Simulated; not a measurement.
# Charge state −1 of Lu_Si in Si3N4 (P6_3/m), part 2 of 2

Wanted: the geometry of Lu_Si at charge −1 in Si3N4 (P6_3/m), and the states that it brings. We take a cell of 126 host atoms with 1 Si taken out and 1 Lu put in.

Plane-wave PAW DFT, PBEsol; relaxation and single points of a defect supercell at fixed charge in a uniform background.

So far: The starting structure; Relaxation, PBEsol.

**3. Levels and charges at this geometry**

Level of this step: plane-wave PAW DFT, PBEsol; single point of a charged defect supercell on the structure relaxed with PBEsol; PAW set soft_1.

Defect states can disperse in a cell of this size, so the energy is taken again at a 2×2×2 shifted mesh, on the relaxed structure. This run also reports how far each state near the gap is spread.

The sampling is now a 2×2×2 shifted mesh.

Input file qm1.point/input.yaml:

```yaml
crystal:
  checkpoint: "../qm1.relax.run"
  host: checkpoint
total_charge: -1
basis:
  ecutwfc: 420
  xc_grid: 2
hamiltonian:
  xc: pbesol
  pseudopotentials: { kind: paw, paw: { folder: soft_1 }, xc_functional: pbe }
kpoints:
  mp_grid: { grid: [2, 2, 2], shift: [0.5, 0.5, 0.5] }
scf:
  occupations: { method: fermi_dirac, width: 0.01 }
  max_iter: 60
output:
  forces: true
  eigenvalues: true
  charged_corrections:
    epsilon: [4.29, 4.29, 4.37]
    static_epsilon: [8.29, 8.29, 8.25]
    defect_position: [0.352834, 0.473222, 0.583333]
  eigenstates: { localisation: true }
  populations: true
  band_densities: [{ bands: [v1, v1] }, { bands: [c1, c1] }]
  write_density: true
  write_potential: true
  volumetric_format: npy
checkpoint:
  read: "../qm1.relax.run"
  write: "../qm1.point.run"
  compress: false
  write_wavefunctions: false
  write_every: 100000
```

Command:

```console
> dft run input.yaml --threads 4 --pin off --max-ram 15073MiB --backend cpu --events-out ev --progress --plain --runs-dir out
```

Numbers of over 12 decimals in the logs are rounded to 6 here.

The log of the run:

```text
[...]
crystal.checkpoint: the structure is that of <dir>, a `relax` run, at its step 6: its result, under pbesol at a charge of -1 e; 126 atoms read, 0 with a starting moment; crystal.structure_sha256 for this input is
Lu: projections on atomic orbitals take those of the free atom [Kr 4d10] 4f14 5s2 5p6 5d1 6s2, of charge +0.00 (hamiltonian.pseudopotentials.projection_atoms); the dataset's partial waves leave at most 4.6e-5 of an orbital's norm unspanned inside its sphere
[...]
Crystal: 126 atoms, lattice volume = 1318.628 Å³
Basis set: ecut = 420 eV, 25805 PW (Γ), exchange–correlation on 180×180×120 points (8 copies of the dense FFT grid, shifted against one another)
Bands: 425, of which v1, the nominal top of the filled ones, is band 299 counted from 1 (298 counted from 0)
Symmetry: 1 space group operations
[...]
k-points: 4 of 8 (time reversal used)
[...]
Stability of the state it starts from, as read at its close in the unpolarized treatment: not read negative (Ritz values of 1 − χ₀K, real part plus size of imaginary part, from 1.1 to 1.1, by its mixing steps under no symmetry)
[...]
iter 1 solved again at ethr=3.65e-7 eV; its pass at ethr=3.10e-3 eV (dr2=2.19e-3 eV) is discarded
[...]
SCF iter   4: F=-74943.616075 eV  HF=-74943.616075 eV  |F-HF|=5.82e-10  |Δ(HF+E_count)|=   4.27e-8  Δρ=1.37e-6  dr2=3.46e-8  ethr=1.67e-11  ⟨swp⟩=15.8  Hψ=12492  notcnv=0
SCF 1 converged in 4 iterations: F = -74943.616075 eV  dr2 = 3.46e-8
[...]
SCF converged after 4 iterations
Free energy (F): -74943.616075 eV
[...]
Internal energy: -74943.616075 eV  (E = F + TS)
E sigma→0 (E₀):  -74943.616075 eV
Fermi energy:    10.541318 eV
[...]
--- Forces (eV/Å), atoms counted from 1 ---
  atom   1  Si     0.00188938    -0.00074760     0.00020469
  atom   2  Si     0.00629081     0.00092652    -0.00016760
  [... 41 atoms left out ...]
  atom  44  Lu     0.00243806     0.00447028     0.00113819
  [... 4 atoms left out ...]
  atom  49  Si     0.00037748     0.00395188    -0.00614571
  [... 6 atoms left out ...]
  atom  56  Si     0.00918323     0.00057605    -0.00086937
  [... 5 atoms left out ...]
  atom  62  N      0.00884067    -0.00986376     0.00126265
  [... 4 atoms left out ...]
  atom  67  N     -0.00382311    -0.01013851    -0.00178664
  [... 3 atoms left out ...]
  atom  71  N     -0.01401672    -0.01027440     0.00964627
  [... 11 atoms left out ...]
  atom  83  N      0.01920702    -0.00170243     0.00091845
  [... 2 atoms left out ...]
  atom  86  Si     0.00574628     0.00609954     0.00246242
  [... 26 atoms left out ...]
  atom 113  N     -0.00853076    -0.01259558    -0.01311409
  [... 13 atoms left out ...]
  max |Σ_I F_I| component: 3.15e-5 eV/Å
[...]
F Makov-Payne    = n/a  (the rows are of the electrons' constant alone; dft place-levels tells what screens the charge)
[...]
--- Band table (eV) ---
[...]
[... further k-points left out ...]
--- Löwdin populations: 126 sites ---
  site symbol       q [e]
     0     Si      2.6470
     1     Si      2.6556
  [... 41 atoms left out ...]
    43     Lu     24.2724
  [... 4 atoms left out ...]
    48     Si      2.6500
  [... 6 atoms left out ...]
    55     Si      2.6563
  [... 5 atoms left out ...]
    61      N      5.8934
  [... 4 atoms left out ...]
    66      N      5.8685
  [... 3 atoms left out ...]
    70      N      5.8744
  [... 11 atoms left out ...]
    82      N      5.8800
  [... 2 atoms left out ...]
    85     Si      2.6556
  [... 26 atoms left out ...]
   112      N      5.8744
  [... 13 atoms left out ...]
  spilling = 0.013585 (of n_electrons = 598.000000)
--- Band densities, each state counted as filled ---
  window                                       electrons  max residual (eV)  cut levels
  bands: [v1, v1]                               2.000000             1.5e-9           0
  bands: [c1, c1]                               2.000000             3.0e-4           0
```

Run time: 2.3 min. Hardware: 4 threads of Intel Xeon Platinum 8259CL at 2.50GHz (Skylake/Cascade Lake), shared host; peak memory 9.2 GiB.

In the SCF lines HF is the Harris–Foulkes energy and dr2 the Hartree energy of the density residual, in eV; the loop may stop once dr2 is under the threshold and the program's other checks hold. Hψ counts applications of the Hamiltonian.

Under PBEsol at a 2×2×2 shifted mesh the largest force component on this structure is 0.02 eV/Å.

From eigenstates.tsv, first k-point; energies on the run's zero. The participation number counts the atoms that a state is spread over, of 126; bands count from 0.

| spin | band | energy (eV) | occupation | participation | largest share on | share |
| --- | --- | --- | --- | --- | --- | --- |
| both | 293 | 7.842 | 2.00 | 48.1 | N106 | 0.07 |
| both | 294 | 7.927 | 2.00 | 44.2 | N23 | 0.06 |
| both | 295 | 7.980 | 2.00 | 45.4 | N64 | 0.06 |
| both | 296 | 8.032 | 2.00 | 40.0 | N106 | 0.08 |
| both | 297 | 8.189 | 2.00 | 28.3 | N62 | 0.10 |
| both | 298 | 8.264 | 2.00 | 7.4 | N62 | 0.32 |
| both | 299 | 12.801 | 0.00 | 99.6 | Si98 | 0.02 |
| both | 300 | 12.838 | 0.00 | 95.0 | Lu44 | 0.03 |
| both | 301 | 12.893 | 0.00 | 89.5 | Lu44 | 0.05 |
| both | 302 | 13.008 | 0.00 | 72.2 | Lu44 | 0.07 |
| both | 303 | 13.084 | 0.00 | 79.5 | Si51 | 0.03 |

Under PBEsol at the first k-point of a 2×2×2 shifted mesh, the highest filled state is spread over 7 of 126 atoms, and the lowest empty one, 4.54 eV above it, is spread over 100 of 126 atoms.

Valence electrons by atom (Löwdin), nearest atoms first, with the excess over far atoms of the same element, which can also hold differences between inequivalent host sites (the log counts sites from 0):

| atom | distance from the centre (Å) | electrons | excess |
| --- | --- | --- | --- |
| Lu44 | 0.13 | 24.272 | - |
| N67 | 1.94 | 5.868 | -0.041 |
| N71 | 2.07 | 5.874 | -0.035 |
| N113 | 2.08 | 5.874 | -0.035 |
| N62 | 2.10 | 5.893 | -0.016 |
| Si2 | 2.94 | 2.656 | 0.009 |
| Si86 | 2.95 | 2.656 | 0.008 |
| N83 | 2.99 | 5.880 | -0.029 |

Smooth density of the highest filled band in the ab plane at fractional z = 0.583, through the centre, with atoms of Si and Lu and N within 0.45 Å of it.

Ten steps, logarithmic in the rise over the least value, from '0' (0.00 Å⁻³) to '9' (0.22 Å⁻³), each cell a mean:
```
0000000000000000000000000000000000000
0000000000000000000000000000000000000
0000000000000000000000000000000000000
0000000000000000000000000000000001110
0000000011000000000001100000000012100
0000000001100000001212100000000121000
0000000000000000012310000000000100000
1000000000000000001000000000000000000
0000000000000000000000000000000000000
0000000000000000000000000000000000000
0000000011100111000000000000000000000
0000001332102663000022100000000000000
0000002441015872000254321000000000100
0000014420015630001224320000000112100
0000123210012221000011100000001100000
0000010000246641000000000000000000000
0000000001489731100000000000000000000
0000000012576410000000000000000000000
0000000012222000000000000000000000000
0000000000000000000011100000000001100
0000000111000000000122000000000012210
0000001231000000000120000000000012310
0000012200000000000100000000000001100
0000011100000000000000001100000000000
```
Columns run along a (13.2 Å), rows up along b (13.2 Å). Atoms in or near the plane, at fractional coordinates: Si at (0.02, 0.81), Lu at (0.36, 0.47), Si at (0.68, 0.14), Si at (0.19, 0.20), Si at (0.53, 0.88), Si at (0.86, 0.55), Si at (0.12, 0.65), Si at (0.45, 0.31), Si at (0.79, 0.98), N at (0.00, 0.67), N at (0.33, 0.30), N at (0.67, 0.00), N at (0.20, 0.45), N at (0.54, 0.12) and more.

Smooth density of the lowest empty band in the ab plane at fractional z = 0.583, through the centre, with atoms of Si and Lu and N within 0.45 Å of it.

Ten steps, logarithmic in the rise over the least value, from '0' (0.05 × 1e-3 Å⁻³) to '9' (7.76 × 1e-3 Å⁻³), each cell a mean:
```
0122136888643566554444456644567764210
2442268887656776544443223455445432211
6752367765467775323445433444454303423
7752455433335532466555422467887468736
7544331378730024665454124689997498567
5343322567532234443563246789984553576
4443344433222233235653455677642321443
7522456654222222113466653234444310247
6533367753211222357887655677765322356
5553356532112234688887778999864333334
4543123332123357888876678998633556543
3443113553234777876556546764467666422
3443136753468975433479963213677655422
3332047513799754444568841124443578623
2221022114776434677644322111125885444
0344321013345645788886532100013467763
5676531122356645678986421110036888752
7887522455665555567654322342257887546
8875245665434566654323225663467765347
5543677664135678876366257753566544544
1146887642246789985895467545543257984
2345645532246789857983676444323347873
2232379854445677535633553564356534432
1112566567641355443223346763566765321
```
Columns run along a (13.2 Å), rows up along b (13.2 Å). Atoms in or near the plane, at fractional coordinates: Si at (0.02, 0.81), Lu at (0.36, 0.47), Si at (0.68, 0.14), Si at (0.19, 0.20), Si at (0.53, 0.88), Si at (0.86, 0.55), Si at (0.12, 0.65), Si at (0.45, 0.31), Si at (0.79, 0.98), N at (0.00, 0.67), N at (0.33, 0.30), N at (0.67, 0.00), N at (0.20, 0.45), N at (0.54, 0.12) and more.

Valence density in the ab plane at fractional z = 0.583, through the centre, with atoms of Si and Lu and N within 0.45 Å of it. It is the smooth field of the valence electrons, not physical close to the nuclei.

Ten steps, logarithmic in the rise over the least value, from '0' (0 e/Å³) to '9' (35 e/Å³), each cell a mean:
```
0000011000000000000001344432100100000
0000000000000000000012222111111000000
0011000000110000011001110000000001110
1011000012321000111112110000000123321
0010001244421000011344310000001345431
1211012444310000013454310000012444211
3321112332100000013443100000011221112
5432111110000000011210000000000000134
4321001000000000000000000000000001244
2111110000000000000000000000000111222
0000000001000133100000111000011001110
0000001232114786310013321000011112110
0000124443248996201245431000011234310
0000134442257752012344310000012454310
0000122210123221112332100000013443100
0000000000134432111110000000011211000
0000000001345432001000000000000000000
0000000112344321111000000000000000000
0000011012211100100000000001100000011
1000110111100000000123221111100012332
0000012332100000012444321001000134542
0000124443100000013443211121001244421
0000134442000000012221123332111232100
0000123210000000000000134542111110000
```
Columns run along a (13.2 Å), rows up along b (13.2 Å). Atoms in or near the plane, at fractional coordinates: Si at (0.02, 0.81), Lu at (0.36, 0.47), Si at (0.68, 0.14), Si at (0.19, 0.20), Si at (0.53, 0.88), Si at (0.86, 0.55), Si at (0.12, 0.65), Si at (0.45, 0.31), Si at (0.79, 0.98), N at (0.00, 0.67), N at (0.33, 0.30), N at (0.67, 0.00), N at (0.20, 0.45), N at (0.54, 0.12) and more.

From the caveats of place-levels on the PBEsol run of this state at a 2×2×2 shifted mesh, each cut to its opening words:

- charge −1: it parts from the run at its places by a charge that spreads by about 3 Å along one vector (1.5 Å or more is wide), by its potential at epsilon [4.29, 4.29, [...]

**4. Outcome**

| Item | Value |
| --- | --- |
| charge | −1 |
| total moment | none, the run has no spin polarisation |
| energy gained in the first finished relaxation of this state as set up | 12.77 eV, from the randomly displaced start |
| largest displacement from the ideal sites | 0.37 Å |
| neighbours of Lu44 | N 2.04, N 2.04, N 2.06, N 2.07, N 2.87, Si 2.95, Si 2.95, Si 3.00 Å |
| move of Lu44 off its site | 0.13 Å |
| highest filled state at the first k-point | spread over 7 of 126 atoms |
| lowest empty state at the first k-point | 4.54 eV above it, spread over 100 of 126 atoms |

What this shows: At charge −1 the cell relaxes by 12.77 eV from its start (a figure that depends in part on that start) in its first finished relaxation; after the last one (PBEsol) atoms stand up to 0.37 Å from the ideal sites; at the first k-point the highest filled state is spread over 7 of 126 atoms and the lowest empty one lies 4.54 eV above it. place-levels (PBEsol) holds charge −1 at 0 μB, and puts (0/−1) at 0.11 eV above the valence top, with a gap of 4.19 eV. The energy fell by 12.773 eV from the randomly displaced start; against the sites as typed, N62 ends farthest off, by 0.37 Å, once the mean shift is taken out. Against a neutral run at the same places, place-levels reads the difference in charge as wide (3.02 Å where it is widest against the cell, wide from 1.51 Å); the carrier so read can be that of either run. Keep in mind: the images are only 8.7 Å apart; PBEsol makes the gap too small and tends to spread out bound carriers; spin–orbit coupling, which can matter with heavy atoms, is left out.

[Logs are printed without paths, hosts, clocks, repeated set-up lines and the standing remarks that a program may print on its own settings, such as how far it seeks lower states.]

[Hosts, paths, dates, database ids (printed as entryN), source tags and the programs' standing remarks are cut or masked in the printed files.]

[A defect's name tells the site on which it was built; relaxed atoms can leave that site.]

[For some hosts the program warned that the k-mesh of the response run may be too coarse for force constants and the static dielectric constant; such warnings are not shown here.]
